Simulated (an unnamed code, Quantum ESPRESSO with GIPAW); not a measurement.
# Al2O3: NMR parameters from first principles

The task is to compute the NMR parameters of Al2O3 site by site.

Main program and level: Quantum ESPRESSO with GIPAW 8.0dev (patched build); DFT, PBEsol, plane-wave PAW (pslibrary 1.0.0 recipes), scalar-relativistic, GIPAW; a patched development version of the program.

**1. Starting point**

Symmetry: C2/c, No. 15, monoclinic system. Conventional cell: a = 8.867 Å, b = 5.740 Å, c = 5.146 Å, α = 90.00°, β = 115.17°, γ = 90.00°. Al has 5 O at 1.77 to 2.02 Å nearest. Nearest to O lie 3 Al at 1.77 to 1.89 Å. Nearest to O lie 4 Al at 1.87 to 2.02 Å. Farther neighbours and most contacts between anions are not listed.

As a file:

```cif
data_structure
_symmetry_space_group_name_H-M 'P 1'
_symmetry_Int_Tables_number 1
_cell_length_a 5.2813
_cell_length_b 5.2813
_cell_length_c 5.1464
_cell_angle_alpha 110.916
_cell_angle_beta 110.916
_cell_angle_gamma 65.832
_cell_volume 118.53
loop_
_atom_site_label
_atom_site_type_symbol
_atom_site_fract_x
_atom_site_fract_y
_atom_site_fract_z
_atom_site_occupancy
Al1 Al 0.74361 0.92647 0.42071 1
Al2 Al 0.25639 0.07353 0.57929 1
Al3 Al 0.92647 0.74361 0.92071 1
Al4 Al 0.07353 0.25639 0.07929 1
O5 O 0.39342 0.17573 0.35097 1
O6 O 0.95758 0.04242 0.25000 1
O7 O 0.82427 0.60658 0.14903 1
O8 O 0.60658 0.82427 0.64903 1
O9 O 0.04242 0.95758 0.75000 1
O10 O 0.17573 0.39342 0.85097 1
```

The cell is a computed entry of the Materials Project; it need not be the form that is stable at ambient conditions.

This structure had its atoms relaxed beforehand (DFT, PBEsol, plane-wave PAW (pslibrary 1.0.0 recipes), Quantum ESPRESSO with GIPAW), starting from the database entry, since shieldings follow bond lengths closely.

**2. Self-consistent run**

First the ground state. The response equations take the occupied wavefunctions as exact, so conv_thr is set much tighter than for an energy. No empty states are asked for: the response is solved without them. The mesh has a spacing of 0.34 Å⁻¹ at most. The PAW files were made with ld1.x from the pslibrary 1.0.0 recipes, with GIPAW reconstruction switched on.

Contents of scf.in:

```
&control
  calculation = 'scf'
  prefix = 'x'
  outdir = './tmp/'
  pseudo_dir = './'
/
&system
  ibrav = 0
  nat = 10
  ntyp = 2
  ecutwfc = 55
  ecutrho = 330
  nbnd = 24
/
&electrons
  conv_thr = 1.0d-10
  mixing_beta = 0.7
  electron_maxstep = 100
/
ATOMIC_SPECIES
  Al 26.982 Al.pbesol-n-kjpaw_psl.1.0.0-gipaw.UPF
  O 15.999 O.pbesol-n-kjpaw_psl.1.0.0-gipaw.UPF
CELL_PARAMETERS angstrom
  4.43347718 -2.86989632 0.00000000
  4.43347718 2.86989632 0.00000000
  -2.18855244 0.00000000 4.65785657
ATOMIC_POSITIONS crystal
  Al 0.74360692 0.92647061 0.42071259
  Al 0.25639308 0.07352939 0.57928741
  Al 0.92647061 0.74360692 0.92071259
  Al 0.07352939 0.25639308 0.07928741
  O 0.39342394 0.17573358 0.35097484
  O 0.95758125 0.04241875 0.25000000
  O 0.82426642 0.60657606 0.14902516
  O 0.60657606 0.82426642 0.64902516
  O 0.04241875 0.95758125 0.75000000
  O 0.17573358 0.39342394 0.85097484
K_POINTS automatic
  4 4 4 0 0 0
```

The run is started by

```sh
$ mpirun -np 4 pw.x -nk 4 -in scf.in > scf.out
```

The log of the run:

```text
using ibrav=0 with symmetry is DISCOURAGED, use correct ibrav instead

     bravais-lattice index     =            0
     lattice parameter (alat)  =       9.9802  a.u.
     unit-cell volume          =     799.8773 (a.u.)^3
     number of atoms/cell      =           10
     number of atomic types    =            2
     number of electrons       =        48.00
     number of Kohn-Sham states=           24
     kinetic-energy cutoff     =      55.0000  Ry
     charge density cutoff     =     330.0000  Ry
     scf convergence threshold =      1.0E-10
     mixing beta               =       0.7000
     number of iterations used =            8  plain     mixing
     Exchange-correlation= SLA-PW-PSX-PSC
                           (   1   4  10   8   0   0   0)
[...]
Al                3.00    26.98200     Al( 1.00)
     O                 6.00    15.99900     O ( 1.00)

      4 Sym. Ops., with inversion, found ( 2 have fractional translation)
[...]
number of k points=    24
[...]
Dense  grid:    81015 G-vectors     FFT dimensions: (  60,  60,  60)

     Smooth grid:    44125 G-vectors     FFT dimensions: (  48,  48,  48)

     Check: negative core charge=   -0.000002

     Initial potential from superposition of free atoms

     starting charge      47.9912, renormalised to      48.0000
     Starting wfcs are   40 randomized atomic wfcs

     Self-consistent Calculation

     iteration #  1     ecut=    55.00 Ry     beta= 0.70
     Davidson diagonalization with overlap
     ethr =  1.00E-02,  avg # of iterations =  1.0

     total energy              =    -400.48446764 Ry
     estimated scf accuracy    <       2.84051072 Ry

     iteration #  2     ecut=    55.00 Ry     beta= 0.70
     Davidson diagonalization with overlap
     ethr =  5.92E-03,  avg # of iterations =  4.1

     total energy              =    -402.23450386 Ry
     estimated scf accuracy    <       0.78311565 Ry

     iteration #  3     ecut=    55.00 Ry     beta= 0.70
     Davidson diagonalization with overlap
     ethr =  1.63E-03,  avg # of iterations =  2.5

     total energy              =    -402.12297346 Ry
     estimated scf accuracy    <       0.32339765 Ry

[...]
c_bands: 3 eigenvalues not converged on the other pools
[...]
total energy              =    -402.31889045 Ry
[...]
iteration # 36     ecut=    55.00 Ry     beta= 0.70
     Davidson diagonalization with overlap
     ethr =  4.17E-12,  avg # of iterations =  4.0

     total energy              =    -402.31889044 Ry
     estimated scf accuracy    <          1.9E-09 Ry

     iteration # 37     ecut=    55.00 Ry     beta= 0.70
     Davidson diagonalization with overlap
     ethr =  3.96E-12,  avg # of iterations =  3.2

     End of self-consistent calculation
     [one-electron energies left out]

!    total energy              =    -402.31889045 Ry
     total all-electron energy =     -2840.203588 Ry
     estimated scf accuracy    <          1.9E-11 Ry

     The total energy is the sum of the following terms:
     one-electron contribution =     -94.15827115 Ry
     hartree contribution      =      76.38806080 Ry
     xc contribution           =     -55.62682226 Ry
     ewald contribution        =    -139.10683381 Ry
     one-center paw contrib.   =    -189.81502402 Ry

     convergence has been achieved in  37 iterations
[...]
JOB DONE.
```

It took 2.2 min on 4 MPI ranks of Arm Neoverse V1, shared host; peak memory 0.74 GiB.

It converged in 37 cycles to an estimated accuracy of 2e-11 Ry, on 24 irreducible k-points.

**3. Shieldings**

A uniform field breaks periodicity, so gipaw.x applies it as a wave of small q and takes the limit. It solves for the first-order states, builds the induced current and gets the field at each nucleus by Biot–Savart; the PAW spheres add what the smooth waves miss near the nuclei. pawproj makes the reconstruction use the PAW data sets' own projectors.

Contents of nmr.in:

```
&inputgipaw
  job = 'nmr'
  prefix = 'x'
  tmp_dir = './tmp/'
  restart_mode = 'from_scratch'
  verbosity = 'low'
  q_gipaw = 0.01
  spline_ps = .true.
  conv_threshold = 1.0d-11
  use_nmr_macroscopic_shape = .false.
  pawproj(1) = .true.
  pawproj(2) = .true.
/
```

The run is started by

```sh
$ mpirun -np 4 gipaw.x -in nmr.in > nmr.out
```

The log of the run:

```text
[banner, memory and clock lines left out]
[a note of our patched build left out]

     Parallelizing q-star over 1 images

     IMPORTANT: XC functional enforced from input :
     Exchange-correlation= PBESOL
                           (   1   4  10   8   0   0   0)
     Any further DFT definition will be discarded
     Please, verify this is what you really want

     Check: negative core charge=   -0.000002
[...]
alpha_pv=     36.9796 eV

     spline_ps is .false., expect some extrapolation errors

     q-space interpolation up to    66.00 Rydberg

     GIPAW job: nmr
     NMR macroscopic correction: no
[...]
Computing the magnetic susceptibility     isolve=0    ethr=  0.1000E-10
     Starting from scratch
     k-point #    1 of    24      pool #  1    cpu time:       1.2
[...]
End of magnetic susceptibility calculation

     f-sum rule (1st term):
           -45.0837          0.0000          0.0049
             0.0000        -45.1022          0.0000
             0.0042          0.0000        -45.1068

     f-sum rule (2nd term):
            -1.0095          0.0000         -0.0035
             0.0000         -0.9893          0.0000
            -0.0028         -0.0000         -0.9868

     f-sum rule (should be   -46.0878):
           -46.0932          0.0000          0.0014
             0.0000        -46.0914          0.0000
             0.0014          0.0000        -46.0935

[... susceptibilities left out ...]
     Contributions to the NMR chemical shifts: -------------------------------

     Macroscopic shape contribution in ppm:                    0.00
             0.0000          0.0000          0.0000
             0.0000          0.0000          0.0000
             0.0000          0.0000          0.0000

     Core contribution in ppm:

     Atom  1  Al  pos: (  1.227635  0.099370  0.371049)  core sigma:         765.91
     Atom  2  Al  pos: (  0.036904 -0.099370  0.510905)  core sigma:         765.91
     Atom  3  Al  pos: (  1.020437 -0.099370  0.812026)  core sigma:         765.91
     Atom  4  Al  pos: (  0.244103  0.099370  0.069928)  core sigma:         765.91
     Atom  5  O   pos: (  0.332347 -0.118295  0.309544)  core sigma:         270.50
     Atom  6  O   pos: (  0.735869 -0.497307  0.220489)  core sigma:         270.50
     Atom  7  O   pos: (  1.139392 -0.118295  0.131433)  core sigma:         270.50
     Atom  8  O   pos: (  0.932193  0.118295  0.572411)  core sigma:         270.50
     Atom  9  O   pos: (  0.528671  0.497307  0.661466)  core sigma:         270.50
     Atom 10  O   pos: (  0.125148  0.118295  0.750521)  core sigma:         270.50

     Bare contribution in ppm:

     Atom  1  Al  pos: (  1.227635  0.099370  0.371049)  bare sigma:         -18.38
[...]
Atom  2  Al  pos: (  0.036904 -0.099370  0.510905)  bare sigma:         -18.38
[...]
Atom  3  Al  pos: (  1.020437 -0.099370  0.812026)  bare sigma:         -18.38
[...]
Atom  4  Al  pos: (  0.244103  0.099370  0.069928)  bare sigma:         -18.38
[...]
Atom  5  O   pos: (  0.332347 -0.118295  0.309544)  bare sigma:          53.59
[...]
Atom  6  O   pos: (  0.735869 -0.497307  0.220489)  bare sigma:          43.97
[...]
Atom  7  O   pos: (  1.139392 -0.118295  0.131433)  bare sigma:          53.59
[...]
Atom  8  O   pos: (  0.932193  0.118295  0.572411)  bare sigma:          53.59
[...]
Atom  9  O   pos: (  0.528671  0.497307  0.661466)  bare sigma:          43.97
[...]
Atom 10  O   pos: (  0.125148  0.118295  0.750521)  bare sigma:          53.59
[...]
Diamagnetic contribution in ppm:

     Atom  1  Al  pos: (  1.227635  0.099370  0.371049)  dia sigma:           2.29
[...]
Atom  2  Al  pos: (  0.036904 -0.099370  0.510905)  dia sigma:           2.29
[...]
Atom  3  Al  pos: (  1.020437 -0.099370  0.812026)  dia sigma:           2.29
[...]
Atom  4  Al  pos: (  0.244103  0.099370  0.069928)  dia sigma:           2.29
[...]
Atom  5  O   pos: (  0.332347 -0.118295  0.309544)  dia sigma:          18.14
[...]
Atom  6  O   pos: (  0.735869 -0.497307  0.220489)  dia sigma:          17.94
[...]
Atom  7  O   pos: (  1.139392 -0.118295  0.131433)  dia sigma:          18.14
[...]
Atom  8  O   pos: (  0.932193  0.118295  0.572411)  dia sigma:          18.14
[...]
Atom  9  O   pos: (  0.528671  0.497307  0.661466)  dia sigma:          17.94
[...]
Atom 10  O   pos: (  0.125148  0.118295  0.750521)  dia sigma:          18.14
[...]
Paramagnetic contribution in ppm:

     Atom  1  Al  pos: (  1.227635  0.099370  0.371049)  para sigma:        -241.38
[...]
Atom  2  Al  pos: (  0.036904 -0.099370  0.510905)  para sigma:        -241.38
[...]
Atom  3  Al  pos: (  1.020437 -0.099370  0.812026)  para sigma:        -241.38
[...]
Atom  4  Al  pos: (  0.244103  0.099370  0.069928)  para sigma:        -241.38
[...]
Atom  5  O   pos: (  0.332347 -0.118295  0.309544)  para sigma:          54.09
[...]
Atom  6  O   pos: (  0.735869 -0.497307  0.220489)  para sigma:          34.26
[...]
Atom  7  O   pos: (  1.139392 -0.118295  0.131433)  para sigma:          54.09
[...]
Atom  8  O   pos: (  0.932193  0.118295  0.572411)  para sigma:          54.09
[...]
Atom  9  O   pos: (  0.528671  0.497307  0.661466)  para sigma:          34.26
[...]
Atom 10  O   pos: (  0.125148  0.118295  0.750521)  para sigma:          54.09
[...]
Paramagnetic US occ-occ contribution in ppm:

     Atom  1  Al  pos: (  1.227635  0.099370  0.371049)  para_oo sigma:          -1.38
[...]
Atom  2  Al  pos: (  0.036904 -0.099370  0.510905)  para_oo sigma:          -1.38
[...]
Atom  3  Al  pos: (  1.020437 -0.099370  0.812026)  para_oo sigma:          -1.38
[...]
Atom  4  Al  pos: (  0.244103  0.099370  0.069928)  para_oo sigma:          -1.38
[...]
Atom  5  O   pos: (  0.332347 -0.118295  0.309544)  para_oo sigma:          -1.01
[...]
Atom  6  O   pos: (  0.735869 -0.497307  0.220489)  para_oo sigma:          -0.90
[...]
Atom  7  O   pos: (  1.139392 -0.118295  0.131433)  para_oo sigma:          -1.01
[...]
Atom  8  O   pos: (  0.932193  0.118295  0.572411)  para_oo sigma:          -1.01
[...]
Atom  9  O   pos: (  0.528671  0.497307  0.661466)  para_oo sigma:          -0.90
[...]
Atom 10  O   pos: (  0.125148  0.118295  0.750521)  para_oo sigma:          -1.01
[...]
Paramagnetic US L_R Q_R contribution in ppm:

     Atom  1  Al  pos: (  1.227635  0.099370  0.371049)  para_lq sigma:          -1.81
[...]
Atom  2  Al  pos: (  0.036904 -0.099370  0.510905)  para_lq sigma:          -1.81
[...]
Atom  3  Al  pos: (  1.020437 -0.099370  0.812026)  para_lq sigma:          -1.81
[...]
Atom  4  Al  pos: (  0.244103  0.099370  0.069928)  para_lq sigma:          -1.81
[...]
Atom  5  O   pos: (  0.332347 -0.118295  0.309544)  para_lq sigma:        -205.99
[...]
Atom  6  O   pos: (  0.735869 -0.497307  0.220489)  para_lq sigma:        -207.65
[...]
Atom  7  O   pos: (  1.139392 -0.118295  0.131433)  para_lq sigma:        -205.99
[...]
Atom  8  O   pos: (  0.932193  0.118295  0.572411)  para_lq sigma:        -205.99
[...]
Atom  9  O   pos: (  0.528671  0.497307  0.661466)  para_lq sigma:        -207.65
[...]
Atom 10  O   pos: (  0.125148  0.118295  0.750521)  para_lq sigma:        -205.99
[...]
Total NMR chemical shifts in ppm: ---------------------------------------
     (adopting the Simpson convention for anisotropy and asymmetry)-----------

     Atom  1  Al  pos: (  1.227635  0.099370  0.371049)  Total sigma:         505.25
           459.3552          0.6947         27.6809
             2.9196        547.2592         17.2983
            27.3929         10.9820        509.1418

     Al      1    anisotropy:    -87.44    eta:    0.6472
[...]
Atom  2  Al  pos: (  0.036904 -0.099370  0.510905)  Total sigma:         505.25
[... its tensor is left out ...]
     Atom  3  Al  pos: (  1.020437 -0.099370  0.812026)  Total sigma:         505.25
[... its tensor is left out ...]
     Atom  4  Al  pos: (  0.244103  0.099370  0.069928)  Total sigma:         505.25
[... its tensor is left out ...]
     Atom  5  O   pos: (  0.332347 -0.118295  0.309544)  Total sigma:         189.32
           190.9280         -4.4420         -1.6672
            -3.4855        193.2384        -22.5128
            -0.0366        -19.2760        183.7972

     O       5    anisotropy:    -33.95    eta:    0.8522
[...]
Atom  6  O   pos: (  0.735869 -0.497307  0.220489)  Total sigma:         158.11
           189.0238         -0.0000         -4.8765
             0.0000        143.8719          0.0000
            -0.2104          0.0000        141.4346

     O       6    anisotropy:     46.57    eta:    0.0829
[...]
Atom  7  O   pos: (  1.139392 -0.118295  0.131433)  Total sigma:         189.32
[... its tensor is left out ...]
     Atom  8  O   pos: (  0.932193  0.118295  0.572411)  Total sigma:         189.32
[... its tensor is left out ...]
     Atom  9  O   pos: (  0.528671  0.497307  0.661466)  Total sigma:         158.11
[... its tensor is left out ...]
     Atom 10  O   pos: (  0.125148  0.118295  0.750521)  Total sigma:         189.32
[... its tensor is left out ...]
```

Run time: 10 min. Hardware: 4 MPI ranks; peak memory 0.43 GiB; 40 min of CPU time.

The f-sum rule is met to 0.0057 of 46.1 (0.01 %). Converged shieldings require that this miss be small, but a small miss does not prove them.

From the symmetric part of each tensor, with principal values σ11 ≤ σ22 ≤ σ33: σ_iso is their mean, the span is σ33 − σ11 and the skew 3(σ_iso − σ22)/span. (gipaw.x prints an anisotropy in another convention.)

```
site  atom no.  atoms in cell  σ_iso (ppm)  span (ppm)   skew
  Al         1              4        505.3       106.3  -0.29
O(1)         5              4        189.3        43.6  -0.12
O(2)         6              2        158.1        47.9   0.89
```

The macroscopic shape term is switched off. For a spherical sample the valence susceptibility of this run would add about 8 ppm to every site, a rough estimate, since the susceptibility converges slowly and lacks part of the PAW terms. Differences within the crystal don't depend on it, but shieldings of different compounds can't be compared to better than a few ppm without it.

In this run the largest span is that of Al (site symmetry 1), with principal values 447.0, 515.5 and 553.3 ppm.

How the isotropic values are made up (ppm). The core part is that of the free atom's core; bare is the current of the smooth valence states; the last two are what the PAW spheres add to the diamagnetic and the paramagnetic current:

```
site   core   bare  reconstruction, dia  reconstruction, para
  Al  765.9  -18.4                  2.3                -244.6
O(1)  270.5   53.6                 18.1                -152.9
O(2)  270.5   44.0                 17.9                -174.3
```

[end of part 1 of 2]

[Banner, clock, file and message-heading lines were taken out of the pw.x and gipaw.x logs.]

[Logs are printed without paths, hosts, clocks, repeated set-up lines and the standing remarks that a program may print on its own settings, such as how far it seeks lower states.]

[Hosts, paths, dates, database ids (printed as entryN), source tags and the programs' standing remarks are cut or masked in the printed files.]

[Where no reference line passes its bar on scatter, no shift is given, so a measured shift of this compound may stand uncompared.]
